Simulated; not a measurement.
**NiHS2 (model structure) sheet: optical absorption**

Wanted: the polarisability per area and the absorbance of a NiHS2 (model structure) sheet. The structure is a model built here, which may or may not match a known phase.

Method: DFT, PBE+U, plane-wave PAW, default files, scalar-relativistic, independent-particle optical response without local fields.

This is a report of a sequence of runs, with most program output left out.

## Step 1: The starting structure

The cell holds 4 atoms: 1 Ni, 2 S and 1 H. Its edges and angles: a = 3.774 Å, b = 3.774 Å, c = 31.395 Å, α = 90.0°, β = 90.0°, γ = 56.1°. All O replaced by S in a single layer of NiHO2. Vacuum lies along c. The height across the vacuum is the one that the program set for its solve, not the one typed.

## Step 2: Relaxation

Spectra hang on bond lengths, so the cell is first brought to its minimum.

This step: DFT, PBE+U, plane-wave PAW, default files, scalar-relativistic, relaxation.

input.yaml

```yaml
crystal:
  lattice:
    - [3.77393995, 0.0, 0.0]
    - [2.10405227, 3.13298369, 0.0]
    - [0.0, 0.0, 19.05109177]
  atoms:
    - { symbol: Ni, position: [0.64932007, 0.64932007, 0.46423671], spin: 1.0 }
    - { symbol: S, position: [0.0, 0.0, 0.5298526] }
    - { symbol: S, position: [0.29886798, 0.29886798, 0.40033677] }
    - { symbol: H, position: [0.03902618, 0.03902618, 0.59966323] }
  periodic: [true, true, false]
magnetization:
  spin_polarized: true
kpoints:
  mp_grid: { grid: [9, 9, 1] }
scf:
  occupations: { method: fermi_dirac, width: 0.05 }
hamiltonian:
  xc: pbe
  pseudopotentials: { kind: paw }
  hubbard: [{ species: Ni, l: d, u_eff: 6.2 }]
output:
  forces: true
  stress: true
relax:
  f_tol: 0.02
  max_steps: 50
  cell: {}
```

Run with:

```bash
$ dft run input.yaml --threads 4 --pin off --max-ram 8192MiB --backend cpu --events-out ev --progress --plain --runs-dir out
```

Elapsed: 4.5 min, on 4 threads of Arm Neoverse V2, shared host; peak memory 1.5 GiB; 17 min of CPU time.

With the open boundary the program solves in a cell lengthened to 31.4 Å along the normal; volumes below are of that cell.

The steps of the relaxation:

```
step  energy less that of the first step (eV)  largest force component (eV/Å)  volume (Å³)
   1                                   0.0000                          0.5635       371.20
   2                                  -0.0662                          0.4310       362.71
   3                                  -0.1105                          0.2446       351.50
   4                                  -0.1337                          0.5169       338.46
   5                                  -0.1645                          0.3189       336.15
   6                                  -0.2106                          0.4667       340.80
   7                                  -0.2189                          1.0072       352.08
   8                                  -0.2429                          0.7512       352.41
   9                                  -0.2663                          0.0454       351.80
  10                                  -0.2663                          0.0462       351.97
  11                                  -0.2664                          0.0389       352.20
  12                                  -0.2666                          0.0051       352.73
  13                                  -0.2666                          0.0042       352.67
 14*                                  -0.2656                          0.0049       352.67
 14*                                  -0.2656                          0.0049       352.67
```

Relaxation steps marked * repeat the geometry before them on a plane-wave basis chosen anew for their cell, so energy and pressure can jump there.

```
cell as run  before  after  change
      a (Å)   3.774  3.726  -1.3 %
      b (Å)   3.774  3.726  -1.3 %
      γ (°)   56.12  54.01  -3.7 %
```

The atoms that moved most (Å, along periodic axes as changes of fractional coordinates times the final cell, across vacuum about the mean position):

```
atom      dx      dy      dz  length
  H4   0.832   0.443  -0.427   1.035
 Ni1  -0.455  -0.243   0.018   0.516
  S3  -0.375  -0.200   0.137   0.446
  S2  -0.002  -0.001   0.272   0.272
```

The relaxed structure:

```xyz
4
Lattice="3.7254 0.0683 0.0000 2.1337 3.0546 0.0000 0.0000 0.0000 31.3948" Properties=species:S:1:pos:R:3
Ni    3.3494    1.7853    8.8620
S    -0.0025   -0.0013   10.3665
S     1.3765    0.7337    7.7640
H     1.0607    0.5654   10.9972
```

The relaxation ends with a largest force component of 0.0049 eV/Å.

## Step 3: Ground state and bands

The self-consistent density comes first; it also tells whether there is a gap, which decides the occupations and the need for a Drude term.

This step: DFT, PBE+U, plane-wave PAW, default files, scalar-relativistic, ground state.

input.yaml

```yaml
crystal:
  lattice:
    - [3.7253617935, 0.0683432056, 0.0]
    - [2.1337048796, 3.0545531217, 0.0]
    - [0.0, 0.0, 31.3947733633]
  atoms:
    - { symbol: Ni, position: [0.5716659949, 0.5716659949, 0.2822766231], spin: 1.0 }
    - { symbol: S, position: [-0.0004255885, -0.0004255885, 0.3301969632] }
    - { symbol: S, position: [0.234938265, 0.234938265, 0.247300917] }
    - { symbol: H, position: [0.1810355586, 0.1810355586, 0.3502861015] }
  periodic: [true, true, false]
magnetization:
  spin_polarized: true
kpoints:
  mp_grid: { grid: [9, 9, 1] }
  band_path:
    path:
      - [0.0, 0.0, 0.0]
      - [0.31494172, -0.31494172, 0.0]
      - [0.68505828, 0.31494172, 0.0]
      - [0.5, 0.5, 0.0]
      - [0.0, 0.0, 0.0]
    npoints: 15
scf:
  occupations: { method: fermi_dirac, width: 0.05 }
  n_extra_bands: 8
hamiltonian:
  xc: pbe
  pseudopotentials: { kind: paw }
  hubbard: [{ species: Ni, l: d, u_eff: 6.2 }]
output:
  forces: true
  stress: true
  populations: true
  write_bands: true
  write_density: true
  write_potential: true
  elf: true
  volumetric_format: npy
```

The job ended after 82 s (4 threads; peak memory 1.7 GiB).

Numbers from this step:

| Property | Result |
| --- | --- |
| free energy | -7657.7836 eV |
| Fermi energy | -5.495 eV |
| magnetization | 1.000 μB |
| absolute magnetization | 1.580 μB |
| site moments | 1.186, -0.007617, -0.1251, 0.003170 μB |
| electrons | 31 |
| symmetry operations | 2 |
| gap on the path | 0 eV |

There are states at the Fermi level within the smearing, so the occupations stay smeared and the carriers get a Drude term. The cell is left with forces up to 0.01 eV/Å after its relaxation.

Both spins together. The electronic bands at the labelled points (eV, zero at the Fermi level; # counts the bands kept):

```
          point    #18    #19    #20    #21   #22   #23   #24   #25
              Γ  -0.55  -0.54  -0.52   0.11  1.20  1.97  2.66  3.60
0.53 of the way  -2.01  -1.78  -1.00  -0.37  0.43  1.21  2.23  4.60
              X  -2.69  -2.55  -1.29  -1.26  0.41  1.27  1.90  4.80
0.53 of the way  -2.33  -2.32  -1.14  -0.82  0.67  1.54  1.98  3.58
             A1  -2.69  -2.55  -1.29  -1.26  0.41  1.27  1.90  4.80
0.53 of the way  -2.02  -1.99  -1.21  -1.10  0.13  1.11  1.90  4.21
              Y  -1.47  -1.43  -1.27  -1.07  0.89  1.75  1.88  3.58
0.53 of the way  -0.95  -0.94  -0.81  -0.55  1.06  1.87  2.19  4.19
              Γ  -0.55  -0.54  -0.52   0.11  1.20  1.97  2.66  3.60
```

Spin density in the ca plane at fractional y = 0.181, with atoms of S and H within 0.2 Å of it.

Values in units of 1e-2 e/Å³, 6 rows by 16 columns, each cell a mean:
```
 0.0  0.0  0.0  0.0  0.0  0.0  0.2  0.1 -0.2 -1.7 -0.1 -0.2  0.0  0.0  0.0  0.0
 0.0  0.0  0.0  0.0  0.0  0.0  0.0  0.0 -0.1 -0.7  0.0 -0.2  0.0  0.0  0.0  0.0
 0.0  0.0  0.0  0.0  0.0  0.0 -0.7 -0.9 -0.2 -0.1  0.0  0.0  0.0  0.0  0.0  0.0
 0.0  0.0  0.0  0.0  0.0 -0.1 -2.3 -3.5 -0.8  0.0  0.1  0.1  0.0  0.0  0.0  0.0
 0.0  0.0  0.0  0.0  0.0 -0.1 -1.2 -1.2 -4.1  0.0  0.2  0.3  0.0  0.0  0.0  0.0
 0.0  0.0  0.0  0.0  0.0  0.0  0.4  0.3 -2.6 -0.5 -0.1  0.1  0.0  0.0  0.0  0.0
```
Atoms in or near the plane, at fractional coordinates: S at (0.25, 0.23), H at (0.35, 0.18).

Electrostatic potential energy in the ca plane at fractional y = 0.181, with atoms of S and H within 0.2 Å of it. With pseudopotentials it is smooth inside the atoms' cores, unlike the true potential.

Ten even steps from '0' (-37 eV) to '9' (1 eV), each cell a mean:
```
99999999999999888886100489999999999999999999
99999999999999998886201589999999999999999999
99999999999999998887645789999999999999999999
99999999999999888888888899999999999999999999
99999999999987678999999999999999999999999999
99999999999862026899999899999999999999999999
99999999999830003899987689999999999999999999
99999999999830002899883058999999999999999999
99999999999851015888763058999999999999999999
99999999999986568887412589999999999999999999
```
Atoms in or near the plane, at fractional coordinates: S at (0.25, 0.23), H at (0.35, 0.18).

## Step 4: Spectrum

The spectrum is a sum over vertical transitions between filled and empty bands at the fixed density, so many empty bands are needed.

This step: DFT, PBE+U, plane-wave PAW, default files, scalar-relativistic, independent-particle optical response without local fields.

input.yaml, the sections that differ from step 3:

```yaml
kpoints:
  mp_grid: { grid: [12, 12, 1] }
scf:
  occupations: { method: fermi_dirac, width: 0.1 }
output:
  optics:
    e_range: [0, 10]
    de: 0.05
    sigma: 0.1
    drude_damping: 0.1
    nscf_kmesh: { grid: [20, 20, 1] }
    bands: { spectra_wanted_up_to: 10 }
# crystal, magnetization, hamiltonian: as in step 3
```

Wall time 9.1 min (4 threads); peak memory 4.6 GiB; 31 min of CPU time.

This step gave:

```
magnetization                                       : 1.001 μB
absolute magnetization                              : 1.577 μB
site moments                                        : 1.189, -0.007236, -0.1270, 0.003172 μB
strongest absorbance peak                           : 7.455 eV
peak absorbance                                     : 14.90 %
bands summed                                        : 56
spectra valid up to                                 : 15.75 eV
program's estimate of the k-sum error in Im epsilon : 0.05 %
electrons in the f-sum                              : 14.62
```

The absorbance of the free sheet has structure finer than the step of the table below, so its rows give means over 0.25 eV, whole bins alone (the curve runs from 0.3 to 10 eV). Peaks (eV: height): E ∥ x 3.150: 6.30, 4.350: 4.71, 5.350: 6.42, 7.450: 14.9, 8.900: 13.2; E ∥ y 0.850: 7.90, 1.750: 7.18, 3.150: 7.13, 4.600: 4.77, 5.350: 6.57, 7.600: 12.1, 8.700: 13.3.

The absorbance of the free sheet by photon energy; means over each step:

```
photon energy (eV)  E ∥ x (%)  E ∥ y (%)
              0.50       1.73       2.21
              0.75       2.71       6.17
              1.00       2.90       6.94
              1.25       2.43       5.58
              1.50       1.84       3.61
              1.75       3.22       6.50
              2.00       3.04       6.34
              2.25       2.72       5.62
              2.50       3.41       4.49
              2.75       3.09       3.44
              3.00       4.64       4.70
              3.25       4.46       5.09
              3.50       1.97       2.88
              3.75       2.01       2.45
              4.00       2.54       2.48
              4.25       4.29       3.60
              4.50       4.45       4.64
              4.75       3.87       3.88
              5.00       4.09       4.84
              5.25       6.27       6.32
              5.50       4.94       5.47
              5.75       4.98       5.18
              6.00       8.37       7.22
              6.25       8.68       6.52
              6.50       9.44       7.08
              6.75       9.22       7.92
              7.00       9.69       8.33
              7.25       12.1       9.90
              7.50       14.6       11.5
              7.75       12.7       10.8
              8.00       10.3       9.97
              8.25       10.1       10.9
              8.50       10.4       12.0
              8.75       12.9       13.2
              9.00       12.7       12.8
              9.25       11.0       10.4
              9.50       9.74       8.21
              9.75       9.53       7.93
```

The Im polarisability per area has structure finer than the step of the table below, so its rows give means over 0.5 eV, whole bins alone (the curve runs from 0.3 to 10 eV). Peaks (eV: height): E ∥ x 0.55: 6.23, 1.80: 3.31, 2.50: 2.46, 3.15: 3.36, 5.20: 2.04, 7.45: 3.72, 8.75: 2.73; E ∥ y 0.85: 15.9, 1.75: 6.96, 3.15: 3.83, 7.60: 2.85.

Im polarisability per area against photon energy; means over each step:

```
photon energy (eV)  E ∥ x (Å)  E ∥ y (Å)
               1.0       4.77       12.0
               1.5       2.34       5.00
               2.0       2.56       5.46
               2.5       2.03       2.96
               3.0       2.46       2.59
               3.5       1.04       1.41
               4.0       1.13       1.06
               4.5       1.64       1.62
               5.0       1.46       1.59
               5.5       1.56       1.67
               6.0       2.22       1.89
               6.5       2.46       1.85
               7.0       2.48       2.09
               7.5       3.44       2.66
               8.0       2.34       2.25
               8.5       2.27       2.55
               9.0       2.50       2.51
               9.5       1.82       1.54
```

Re polarisability per area against photon energy:

```
photon energy (eV)  E ∥ x (Å)  E ∥ y (Å)
              0.50       4.90       11.5
              0.75       3.32       10.2
              1.00       1.12      0.367
              1.25      0.667      -1.74
              1.50       1.74      0.743
              1.75       2.18       1.50
              2.00       1.29     -0.140
              2.25       1.25      -1.22
              2.50       1.62     -0.767
              2.75       1.39     -0.398
              3.00       1.92       1.05
              3.25     -0.400      -1.35
              3.50      0.628     -0.285
              3.75       1.40      0.262
              4.00       1.58      0.681
              4.25       1.81       1.24
              4.50       1.35      0.936
              4.75       1.16      0.635
              5.00       2.10       1.67
              5.25       1.57      0.982
              5.50       1.14      0.519
              5.75       2.07       1.20
              6.00       2.16       1.03
              6.25       1.42      0.744
              6.50       1.30       1.06
              6.75       1.08      0.886
              7.00       1.51       1.08
              7.25       1.47       1.01
              7.50      0.434      0.664
              7.75     -0.557    -0.0504
              8.00     -0.228      0.240
              8.25    -0.0906      0.199
              8.50      0.305      0.228
              8.75    -0.0315     -0.309
              9.00     -0.583     -0.816
              9.25     -0.753      -1.20
              9.50     -0.576     -0.860
              9.75     -0.405     -0.640
             10.00     -0.120     -0.380
```

## Step 5: Summary of results

| Item | Value |
| --- | --- |
| gap on the path | 0 eV |
| strongest absorbance peak | 7.46 eV |
| peak absorbance | 14.9 % |

At this level (PBE+U, independent particles) the NiHS2 sheet is metallic or nearly so and absorbs 2.7 % of green light at normal incidence (E ∥ x). In the base run the highest peak of the absorbance, the carriers’ rise at the lowest energies apart, is 14.9 % of normally incident light, at 7.46 eV (E ∥ x, up to 10 eV). The carriers' damping of 0.1 eV is typed, not computed; it shapes the response at the lowest energies. The magnetic state comes from one start and need not be the lowest. In the base run the cell is 31.4 Å high, and the in-plane polarisability is (ε − 1) times that height over 4π; a run in another cell uses its own height. Bands touch or overlap by little at this level, so the carriers are few and their weight hangs on smearing, mesh and functional. The Fermi-Dirac width of 0.1 eV acts as an electron temperature of 1200 K in the carriers' term.

[Logs are printed without paths, hosts, clocks, repeated set-up lines and the standing remarks that a program may print on its own settings, such as how far it seeks lower states.]

[Hosts, paths, dates, database ids (printed as entryN), source tags and the programs' standing remarks are cut or masked in the printed files.]
